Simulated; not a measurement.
**Bands, cutoff and cost in G0W0 for Ta3N5 (Cmcm)**

Aim: see how the G0W0 gap of Ta3N5 (Cmcm) on PBE moves with empty bands and screening cutoff, and what each rung costs.

Calculated with an electronic-structure code; G0W0 on PBE, plane waves, PAW.

Most raw output is cut from this account.

**1. Set-up**

Symmetry: Cmcm, No. 63, orthorhombic system. The conventional cell has a = 3.886 Å, b = 10.212 Å, c = 10.262 Å, α = 90.00°, β = 90.00°, γ = 90.00°. Ta has 6 N at 2.04 to 2.14 Å nearest. Nearest to Ta lie 6 N at 1.96 to 2.24 Å. Nearest to N lie 4 Ta at 2.06 to 2.22 Å. Nearest to N lie 3 Ta at 1.96 to 2.04 Å. Nearest to N lie 4 Ta at 2.03 to 2.24 Å. Farther neighbours and most contacts between anions are not listed.

As a file:

```cif
data_structure
_symmetry_space_group_name_H-M 'Cmcm'
_symmetry_Int_Tables_number 63
_cell_length_a 3.8862
_cell_length_b 10.2118
_cell_length_c 10.2624
_cell_angle_alpha 90.000
_cell_angle_beta 90.000
_cell_angle_gamma 90.000
_cell_volume 407.26
loop_
_atom_site_label
_atom_site_type_symbol
_atom_site_symmetry_multiplicity
_atom_site_Wyckoff_symbol
_atom_site_fract_x
_atom_site_fract_y
_atom_site_fract_z
_atom_site_occupancy
Ta1 Ta 4 c 0.00000 0.19710 0.75000 1
Ta2 Ta 8 f 0.00000 0.13455 0.05906 1
N1 N 4 c 0.50000 0.26322 0.75000 1
N2 N 8 f 0.00000 0.04701 0.61949 1
N3 N 8 f 0.00000 0.30862 0.57378 1
```

The cell and positions come from the Crystallography Open Database and are kept as given unless a step says otherwise. Spin-orbit coupling is left out unless a step names it. The default PAW set here is soft_2. Its files were made with PBE.

**2. 300 empty bands, screening to 75 eV**

Now the one-shot GW correction: screening in the RPA, then the self-energy of the levels asked for.

Input file input.yaml:

```yaml
crystal:
  lattice:
    - [1.9431, -5.1059, 0.0]
    - [1.9431, 5.1059, 0.0]
    - [0.0, 0.0, 10.2624]
  atoms:
    - { symbol: Ta, position: [0.8029, 0.1971, 0.25] }
    - { symbol: Ta, position: [0.1971, 0.8029, 0.75] }
    - { symbol: Ta, position: [0.86545, 0.13455, 0.55906] }
    - { symbol: Ta, position: [0.13455, 0.86545, 0.05906] }
    - { symbol: Ta, position: [0.13455, 0.86545, 0.44094] }
    - { symbol: Ta, position: [0.86545, 0.13455, 0.94094] }
    - { symbol: "N", position: [0.23678, 0.76322, 0.25] }
    - { symbol: "N", position: [0.76322, 0.23678, 0.75] }
    - { symbol: "N", position: [0.95299, 0.04701, 0.11949] }
    - { symbol: "N", position: [0.04701, 0.95299, 0.61949] }
    - { symbol: "N", position: [0.04701, 0.95299, 0.88051] }
    - { symbol: "N", position: [0.95299, 0.04701, 0.38051] }
    - { symbol: "N", position: [0.69138, 0.30862, 0.07378] }
    - { symbol: "N", position: [0.30862, 0.69138, 0.57378] }
    - { symbol: "N", position: [0.30862, 0.69138, 0.92622] }
    - { symbol: "N", position: [0.69138, 0.30862, 0.42622] }
kpoints:
  mp_grid: { grid: [4, 4, 2] }
hamiltonian:
  xc: pbe
scf:
  occupations: { method: fixed }
gw:
  n_empty_bands: 300
  ecut_chi: 75.0
  qp_bands: [v4, c4]
  qp_kpoints: band_edges
  screening: { model: contour_deformation }
```

Command:

```console
$ dft run input.yaml --threads 3 --pin off --max-ram 64512MiB --backend cuda --events-out ev --progress --plain --runs-dir out --devices 1 --max-vram 24GiB  # rebuilt from the run's record
```

It took 19 s on 1 × NVIDIA H100 80GB HBM3 (shared by 3 runs) with 3 threads of AMD EPYC 7R13 (Zen 3), shared host; peak memory 1.7 GiB; 29 s of CPU time.

Numbers from this step:

| Quantity | Value |
| --- | --- |
| bands summed | 364 |
| RPA ε∞ on this mesh (eigenvalues) | 10.41, 10.42, 12.92 |
| plane waves in the screening matrix | 299 |
| q-points in the mesh | 32 |
| G0W0 gap on the mesh | 1.599 eV |
| k of the valence top | 0, 0, 0 |
| k of the conduction bottom | -0.5, -0.5, 0 |
| starting gap on the mesh | 1.262 eV |
| Z at the valence top | 0.7564 |
| Z at the conduction bottom | 0.7826 |
| least direct G0W0 gap on the computed points | 1.843 eV |

The gap on the mesh goes from 1.26 eV to 1.60 eV, a correction of +0.34 eV. Between the two edge states, bare exchange in place of the xc potential would open the gap by 7.62 eV, and correlation takes back 7.28 eV.

**3. 849 empty bands, screening to 150 eV**

Bands and screening cutoff are moved together, since each hides the error of the other.

Changes to input.yaml since step 2:

```diff
@@ -29,4 +29,4 @@
 gw:
-  n_empty_bands: 300
-  ecut_chi: 75.0
+  n_empty_bands: 849
+  ecut_chi: 150.0
   qp_bands: [v4, c4]
```

It took 75 s on 1 × NVIDIA H100 80GB HBM3 (shared by 3 runs) with 3 threads; peak memory 3.7 GiB; 2.2 min of CPU time.

This step gave:

| Property | Result |
| --- | --- |
| bands summed | 913 |
| RPA ε∞ on this mesh (eigenvalues) | 10.29, 10.30, 12.79 |
| plane waves in the screening matrix | 853 |
| q-points in the mesh | 32 |
| G0W0 gap on the mesh | 1.763 eV |
| k of the valence top | 0, 0, 0 |
| k of the conduction bottom | -0.5, -0.5, 0 |
| starting gap on the mesh | 1.262 eV |
| Z at the valence top | 0.7492 |
| Z at the conduction bottom | 0.7786 |
| least direct G0W0 gap on the computed points | 1.992 eV |

Against the run with 4×4×2 mesh, 300 empty bands, screening to 75 eV, the gap moves by +0.16 eV.

**4. Changing the frequency model: 4×4×2 mesh, 849 empty bands, screening to 150 eV, plasmon pole**

A plasmon pole stands in for the full frequency dependence of the screening; this run shows what that costs in accuracy.

Changes to input.yaml since step 3:

```diff
@@ -33,2 +33,2 @@
   qp_kpoints: band_edges
-  screening: { model: contour_deformation }
+  screening: { model: godby_needs }
```

Run time: 2.1 min. Hardware: 1 × NVIDIA H100 80GB HBM3 (shared by 3 runs) with 3 threads; peak memory 6 GiB.

This step gave:

| Quantity | Value |
| --- | --- |
| bands summed | 913 |
| plasmon-pole fit frequency | 29.44 eV |
| RPA ε∞ on this mesh (eigenvalues) | 10.29, 10.30, 12.79 |
| plane waves in the screening matrix | 853 |
| G0W0 gap on the mesh | 1.682 eV |
| k of the valence top | 0, 0, 0 |
| k of the conduction bottom | -0.5, -0.5, 0 |
| starting gap on the mesh | 1.262 eV |
| least direct G0W0 gap on the computed points | 1.917 eV |

Against the run with 4×4×2 mesh, 849 empty bands, screening to 150 eV, the gap moves by −0.08 eV.

**5. The runs together**

Times are wall times on 1 × NVIDIA H100 80GB HBM3 (shared by 3 runs) with 3 threads of AMD EPYC 7R13 (Zen 3), shared host, good to a factor of about two.

| mesh | files | frequency | bands summed | cutoff (eV) | start (eV) | G0W0 (eV) | time | host memory (GiB) |
| --- | --- | --- | --- | --- | --- | --- | --- | --- |
| 4×4×2 | default PAW | contour deformation | 364 | 75 | 1.262 | 1.599 | 19 s | 1.7 |
| 4×4×2 | default PAW | contour deformation | 913 | 150 | 1.262 | 1.763 | 75 s | 3.7 |
| 4×4×2 | default PAW | plasmon pole | 913 | 150 | 1.262 | 1.682 | 2.1 min | 6.0 |

How the two edges are built up, in eV (the quasiparticle level is the starting level plus Σx plus Σc less Vxc):

```csv
run,edge,start,Σx,Σc,Vxc,Z,QP
364 bands,valence top,11.95,-21.41,2.88,-18.80,0.76,12.21
364 bands,conduction bottom,13.21,-12.99,-4.40,-17.99,0.78,13.80
913 bands,valence top,11.95,-21.41,2.42,-18.80,0.75,11.75
913 bands,conduction bottom,13.21,-12.99,-4.69,-17.99,0.78,13.51
```

**6. Results**

- 364 bands, 75 eV: 1.599 eV
- 913 bands, 150 eV: 1.763 eV
- estimated limit in bands and cutoff: 1.87 eV
- mesh and start: 4×4×2, PBE

In words: A line in one over the bands through the two rungs gives 1.87 eV, +0.11 eV from the top rung; with two points alone it is an unchecked estimate. The rungs stand 0.27 eV (364 bands) and 0.11 eV (913 bands) from it. From 364 to 913 bands the gap moves by +0.16 eV while the time grows 4.0-fold. Σc changes by −0.46 eV at the valence top and −0.29 eV at the conduction bottom, so the levels themselves move more than the gap between them. The plasmon-pole model gives −0.08 eV against contour deformation, 16 % of the correction, and saved no time in this program. The 4×4×2 mesh misses a band edge: over a band path and its finer mesh (run apart) the PBE gap is 1.21 eV, so the G0W0 gap over the zone may lie about 0.05 eV below its value on the mesh. The many-body steps are scalar-relativistic: spin-orbit coupling is not in them.

[Paths, hosts, dates, memory and timing lines, banners, echoed tables and standing remarks are left out of the program output.]

[Logs are printed without paths, hosts, clocks, repeated set-up lines and the standing remarks that a program may print on its own settings, such as how far it seeks lower states.]

[Runs of the session that timed out or met a known fault of the program may be left out.]

[Cells called generated may have been cut or substituted from an entry of the Crystallography Open Database or the Materials Project.]

[Hosts, paths, dates, database ids (printed as entryN), source tags and the programs' standing remarks are cut or masked in the printed files.]
